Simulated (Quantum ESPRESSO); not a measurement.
# MgO (Periclase): potentials for phonons

Wanted: the same phonon run on MgO (Periclase) at several levels.

Calculated with Quantum ESPRESSO 7.5; DFT LDA, scalar-relativistic, plane waves, PseudoDojo norm-conserving pseudopotentials.

The experiments to compare with:

“Disentangling orbital and spin exchange interactions for Co2+ on a rocksalt lattice” (2018, arxiv:1807.05012) reports for MgO, rocksalt, by powder X-ray diffraction (polycrystalline end member, 300 K): lattice constant a (cubic cell parameter) 4.2118 ± 0.0001 Å [room-temperature value].

“Infrared Optical Properties of Ferropericlase (Mg1-xFexO): Experiment and Theory” (2007, arxiv:0704.2267) reports for MgO, rocksalt, by infrared reflectance, oscillator fit (wedged single crystal slab, 295 K): ε∞ (high-frequency dielectric constant) 2.95 ± 0.1; infrared mode (TO phonon at Gamma (T1u)) 396.5 cm⁻¹.

The database entry behind the starting cell differs from later determinations by our own check (about 0.1 % long), so it need not match the best structure at ambient conditions.

## (1) Starting point

Symmetry: Fm-3m, No. 225, cubic system. The conventional cell has a = 4.217 Å, b = 4.217 Å, c = 4.217 Å, α = 90.00°, β = 90.00°, γ = 90.00°. Nearest to Mg lie 6 O at 2.11 Å. O has 6 Mg at 2.11 Å nearest. Farther neighbours and most contacts between anions are not listed.

## (2) A probe with smearing

A cheap run with smearing and empty bands tells whether the crystal has a gap, which decides between fixed occupations and smearing later on.

Input file probe.in:

```
&control
   calculation = 'scf'
   prefix = 'x'
   outdir = './tmp'
   pseudo_dir = './pseudo'
   tprnfor = .true.
   tstress = .true.
   verbosity = 'high'
/
&system
   ibrav = 0
   nat = 2
   ntyp = 2
   ecutwfc = 84.0
   occupations = 'smearing'
   smearing = 'gaussian'
   degauss = 0.01
/
&electrons
   conv_thr = 1.0d-07
   mixing_beta = 0.7
   electron_maxstep = 100
/
ATOMIC_SPECIES
 Mg     24.3050  Mg.upf
 O      15.9990  O.upf
CELL_PARAMETERS angstrom
     0.000000000    2.108500000    2.108500000
     2.108500000    0.000000000    2.108500000
     2.108500000    2.108500000    0.000000000
ATOMIC_POSITIONS crystal
 Mg     0.000000000   0.000000000   0.000000000
 O      0.500000000   0.500000000   0.500000000
K_POINTS automatic
 8 8 8 0 0 0
```

Command:

```sh
> OMP_NUM_THREADS=1 mpirun -n 4 pw.x -nk 4 -in probe.in > probe.out
```

The log of the run:

```text
[banners, grids, parts of the stress and lines that vanish by symmetry left out]
Program PWSCF v.7.5
     Message from routine setup:
     using ibrav=0 with symmetry is DISCOURAGED, use correct ibrav instead
[...]
kinetic-energy cutoff     =      84.0000  Ry
     charge density cutoff     =     336.0000  Ry
     scf convergence threshold =      1.0E-07
[...]
Exchange-correlation= SLA  PW   NOGX NOGC
                           (   1   4   0   0   0   0   0)
[...]
48 Sym. Ops., with inversion, found
[...]
(     0          1          0      )
                  (     0          0          1      )
[...]
( -0.0000000  1.0000000  0.0000000 )
                  ( -0.0000000  0.0000000  1.0000000 )
[...]
(     1          0         -1      )
                  (     0          0         -1      )
[...]
(  0.0000000 -1.0000000 -0.0000000 )
[...]
(    -1          1          0      )
                  (     0          1         -1      )
[...]
( -1.0000000  0.0000000 -0.0000000 )
                  ( -0.0000000  1.0000000 -0.0000000 )
[...]
number of k points=    29  Gaussian smearing, width (Ry)=  0.0100
[...]
End of self-consistent calculation
[...]
the Fermi energy is    10.1913 ev
!    total energy              =    -151.83405386 Ry
[...]
convergence has been achieved in   7 iterations
[...]
atom    1 type  1   force =    -0.00000000    0.00000000   -0.00000000
     atom    2 type  2   force =     0.00000000   -0.00000000    0.00000000
[...]
Total force =     0.000000     Total SCF correction =     0.000000
[...]
total   stress  (Ry/bohr**3)                   (kbar)     P=      -65.28
[...]
XML data file, charge density, pseudopotentials, collected wavefunctions

   JOB DONE.
```

Wall time 2.9 s (4 MPI ranks of Arm Neoverse V1, shared host); 11 s of CPU time.

This step gave:

* volume per atom: 9.374 Å³
* pressure: -6.528 GPa
* gap on the k-mesh: 4.655 eV

A gap of 4.7 eV opens on this mesh, so the crystal is taken as an insulator; the start stands at -6.5 GPa.

## (3) Relaxing the cell and atoms

The relaxation runs at a cutoff a fifth above that of the response, since stress converges more slowly with the basis than frequencies do. Forces and stress are brought to rest with tight thresholds.

Input file relax.in:

```
&control
   calculation = 'vc-relax'
   prefix = 'x'
   outdir = './tmp'
   pseudo_dir = './pseudo'
   tprnfor = .true.
   tstress = .true.
   forc_conv_thr = 2.0d-05
   etot_conv_thr = 1.0d-07
   nstep = 40
/
&system
   ibrav = 0
   nat = 2
   ntyp = 2
   ecutwfc = 101
   occupations = 'fixed'
   nbnd = 10
/
&electrons
   conv_thr = 1.0d-11
   mixing_beta = 0.7
   electron_maxstep = 100
/
&ions
/
&cell
   press_conv_thr = 0.2
/
ATOMIC_SPECIES
 Mg     24.3050  Mg.upf
 O      15.9990  O.upf
CELL_PARAMETERS angstrom
     0.000000000    2.108500000    2.108500000
     2.108500000    0.000000000    2.108500000
     2.108500000    2.108500000    0.000000000
ATOMIC_POSITIONS crystal
 Mg     0.000000000   0.000000000   0.000000000
 O      0.500000000   0.500000000   0.500000000
K_POINTS automatic
 8 8 8 0 0 0
```

Command:

```sh
> OMP_NUM_THREADS=1 mpirun -n 4 pw.x -nk 4 -in relax.in > relax.out
```

The log of the run:

```text
[banners, grids, parts of the stress and lines that vanish by symmetry left out]
[banner, memory and clock lines left out]
Program PWSCF v.7.5

[...]
kinetic-energy cutoff     =     101.0000  Ry
     charge density cutoff     =     404.0000  Ry
     scf convergence threshold =      1.0E-11
[...]
energy convergence thresh.=      1.0E-07
     force convergence thresh. =      2.0E-05
     press convergence thresh. =      2.0E-01
     Exchange-correlation= SLA  PW   NOGX NOGC
                           (   1   4   0   0   0   0   0)
[...]
48 Sym. Ops., with inversion, found
[...]
number of k points=    29
[...]
End of self-consistent calculation
[...]
highest occupied, lowest unoccupied level (ev):     7.6475   12.3031
!    total energy              =    -151.83410092 Ry
[...]
convergence has been achieved in  12 iterations
[...]
atom    1 type  1   force =     0.00000000    0.00000000   -0.00000000
     atom    2 type  2   force =    -0.00000000   -0.00000000    0.00000000
     Total force =     0.000000     Total SCF correction =     0.000000
[...]
total   stress  (Ry/bohr**3)                   (kbar)     P=      -64.34
[...]
number of bfgs steps    =   0
[...]
CELL_PARAMETERS (angstrom)
[...]
ATOMIC_POSITIONS (crystal)
Mg               0.0000000000       -0.0000000000        0.0000000000
O                0.5000000000        0.5000000000        0.5000000000
[...]
New effective cutoffs (rho, wfc):  411.79  103.22
[...]
End of self-consistent calculation
[...]
highest occupied, lowest unoccupied level (ev):     8.0589   13.0428
!    total energy              =    -151.83519926 Ry
[...]
convergence has been achieved in   7 iterations
[...]
atom    1 type  1   force =     0.00000000   -0.00000000   -0.00000000
     atom    2 type  2   force =     0.00000000    0.00000000   -0.00000000
     Total force =     0.000000     Total SCF correction =     0.000000
[...]
total   stress  (Ry/bohr**3)                   (kbar)     P=      -12.91
[...]
number of bfgs steps    =   1
[...]
CELL_PARAMETERS (angstrom)
[...]
ATOMIC_POSITIONS (crystal)
Mg               0.0000000000       -0.0000000000        0.0000000000
O                0.5000000000        0.5000000000        0.5000000000
[...]
New effective cutoffs (rho, wfc):  414.03  103.78
[...]
End of self-consistent calculation
[...]
highest occupied, lowest unoccupied level (ev):     8.1622   13.2291
!    total energy              =    -151.83524010 Ry
[...]
convergence has been achieved in   7 iterations
[...]
atom    1 type  1   force =     0.00000000   -0.00000000    0.00000000
     atom    2 type  2   force =     0.00000000    0.00000000    0.00000000
     Total force =     0.000000     Total SCF correction =     0.000000
[...]
total   stress  (Ry/bohr**3)                   (kbar)     P=        0.86
[...]
number of bfgs steps    =   2
[...]
CELL_PARAMETERS (angstrom)
[...]
ATOMIC_POSITIONS (crystal)
[...]
New effective cutoffs (rho, wfc):  413.89  103.74
[...]
End of self-consistent calculation
[...]
highest occupied, lowest unoccupied level (ev):     8.1558   13.2174
!    total energy              =    -151.83524027 Ry
[...]
convergence has been achieved in   5 iterations
[...]
atom    1 type  1   force =     0.00000000   -0.00000000    0.00000000
     atom    2 type  2   force =    -0.00000000   -0.00000000    0.00000000
     Total force =     0.000000     Total SCF correction =     0.000000
[...]
total   stress  (Ry/bohr**3)                   (kbar)     P=       -0.01
[...]
number of bfgs steps    =   3
[...]
small trust_radius: resetting bfgs history
[...]
CELL_PARAMETERS (angstrom)
[...]
ATOMIC_POSITIONS (crystal)
[...]
New effective cutoffs (rho, wfc):  413.89  103.74
[...]
End of self-consistent calculation
[...]
highest occupied, lowest unoccupied level (ev):     8.1558   13.2176
!    total energy              =    -151.83524027 Ry
[...]
convergence has been achieved in   1 iterations
[...]
atom    1 type  1   force =     0.00000000   -0.00000000   -0.00000000
     atom    2 type  2   force =     0.00000000    0.00000000    0.00000000
     Total force =     0.000000     Total SCF correction =     0.000000
[...]
total   stress  (Ry/bohr**3)                   (kbar)     P=        0.00
[...]
bfgs converged in   5 scf cycles and   4 bfgs steps
[...]
End of BFGS Geometry Optimization
     Final enthalpy           =    -151.8352402744 Ry
     File ./tmp/x.bfgs deleted, as requested
[...]
CELL_PARAMETERS (angstrom)
[...]
ATOMIC_POSITIONS (crystal)
Mg               0.0000000000        0.0000000000       -0.0000000000
O                0.5000000000        0.5000000000        0.5000000000
[...]
Final scf calculation at the relaxed structure.
[...]
kinetic-energy cutoff     =     101.0000  Ry
     charge density cutoff     =     404.0000  Ry
     scf convergence threshold =      1.0E-13
[...]
press convergence thresh. =      2.0E-01
     Exchange-correlation= SLA  PW   NOGX NOGC
                           (   1   4   0   0   0   0   0)
[...]
48 Sym. Ops., with inversion, found
[...]
number of k points=    29
[...]
End of self-consistent calculation
[...]
highest occupied, lowest unoccupied level (ev):     8.1558   13.2176
!    total energy              =    -151.83523738 Ry
[...]
convergence has been achieved in  12 iterations
[...]
atom    1 type  1   force =    -0.00000000    0.00000000   -0.00000000
     atom    2 type  2   force =    -0.00000000   -0.00000000    0.00000000
     Total force =     0.000000     Total SCF correction =     0.000000
[...]
total   stress  (Ry/bohr**3)                   (kbar)     P=       -0.04
[...]
XML data file, charge density, pseudopotentials, collected wavefunctions
```

It took 15 s on 4 MPI ranks; 60 s of CPU time.

Step by step:

| step | energy less that of the first step (eV) | largest force (eV/Å) | pressure (GPa) | volume (Å³) |
| --- | --- | --- | --- | --- |
| 1 | 0.0000 | 0.0000 | -6.43 | 18.75 |
| 2 | -0.0149 | 0.0000 | -1.29 | 18.14 |
| 3 | -0.0155 | 0.0000 | 0.09 | 17.99 |
| 4 | -0.0155 | 0.0000 | 0.00 | 18.00 |
| 5 | -0.0155 | 0.0000 | 0.00 | 18.00 |
| 6 | -0.0155 | 0.0000 | 0.00 | 18.00 |

| conventional cell, symmetrised | before | after | change |
| --- | --- | --- | --- |
| a (Å) | 4.217 | 4.160 | -1.3 % |
| b (Å) | 4.217 | 4.160 | -1.3 % |
| c (Å) | 4.217 | 4.160 | -1.3 % |
| volume (Å³/atom) | 9.37 | 9.00 | -4.0 % |

Final coordinates:

```
CELL_PARAMETERS angstrom
0.00000 2.08016 2.08016
2.08016 0.00000 2.08016
2.08016 2.08016 0.00000
ATOMIC_POSITIONS crystal
Mg 0.00000 0.00000 0.00000
O 0.50000 0.50000 0.50000
```

The last row of the table of steps is pw.x's closing run on a basis chosen anew for the final cell, so its energy can jump.

Numbers from this step:

| Item | Value |
| --- | --- |
| volume per atom | 9.001 Å³ |
| pressure | -0.004 GPa |
| gap on the k-mesh | 5.062 eV |

The volume changes by -4.0 % from the cell with which this run began.

## (4) Ground state

The response is built on this ground state, so it is converged far tighter than an energy would need. With a gap, occupations are fixed, which also allows the response to an electric field.

Input file scf.in:

```
&control
   calculation = 'scf'
   prefix = 'x'
   outdir = './tmp'
   pseudo_dir = './pseudo'
   tprnfor = .true.
   tstress = .true.
/
&system
   ibrav = 0
   nat = 2
   ntyp = 2
   ecutwfc = 84.0
   occupations = 'fixed'
   nbnd = 10
/
&electrons
   conv_thr = 1.0d-12
   mixing_beta = 0.7
   electron_maxstep = 100
/
ATOMIC_SPECIES
 Mg     24.3050  Mg.upf
 O      15.9990  O.upf
CELL_PARAMETERS angstrom
     0.000000000    2.080161141    2.080161141
     2.080161141    0.000000000    2.080161141
     2.080161141    2.080161141    0.000000000
ATOMIC_POSITIONS crystal
 Mg     0.000000000   0.000000000   0.000000000
 O      0.500000000   0.500000000   0.500000000
K_POINTS automatic
 8 8 8 0 0 0
```

Command:

```sh
> OMP_NUM_THREADS=1 mpirun -n 4 pw.x -nk 4 -in scf.in > scf.out
```

The log of the run:

```text
[banners, grids, parts of the stress and lines that vanish by symmetry left out]
[banner, memory and clock lines left out]
Program PWSCF v.7.5

[...]
kinetic-energy cutoff     =      84.0000  Ry
     charge density cutoff     =     336.0000  Ry
     scf convergence threshold =      1.0E-12
[...]
Exchange-correlation= SLA  PW   NOGX NOGC
                           (   1   4   0   0   0   0   0)
[...]
48 Sym. Ops., with inversion, found
[...]
number of k points=    29
[...]
End of self-consistent calculation
[...]
highest occupied, lowest unoccupied level (ev):     8.1559   13.2176
!    total energy              =    -151.83519053 Ry
[...]
convergence has been achieved in  13 iterations
[...]
atom    1 type  1   force =    -0.00000000    0.00000000    0.00000000
     atom    2 type  2   force =     0.00000000   -0.00000000   -0.00000000
     Total force =     0.000000     Total SCF correction =     0.000000
[...]
total   stress  (Ry/bohr**3)                   (kbar)     P=       -0.65
[...]
XML data file, charge density, pseudopotentials, collected wavefunctions
```

The job ended after 3.8 s (4 MPI ranks; 15 s of CPU time).

Numbers from this step:

| Item | Value |
| --- | --- |
| pressure | -0.065 GPa |

The cell stands at -0.065 GPa, close enough for phonons.

[end of part 1 of 3]

[Host names and launcher messages were left out of these logs when they were recorded.]

[Logs are printed without paths, hosts, clocks, repeated set-up lines and the standing remarks that a program may print on its own settings, such as how far it seeks lower states.]

[Hosts, paths, dates, database ids (printed as entryN), source tags and the programs' standing remarks are cut or masked in the printed files.]
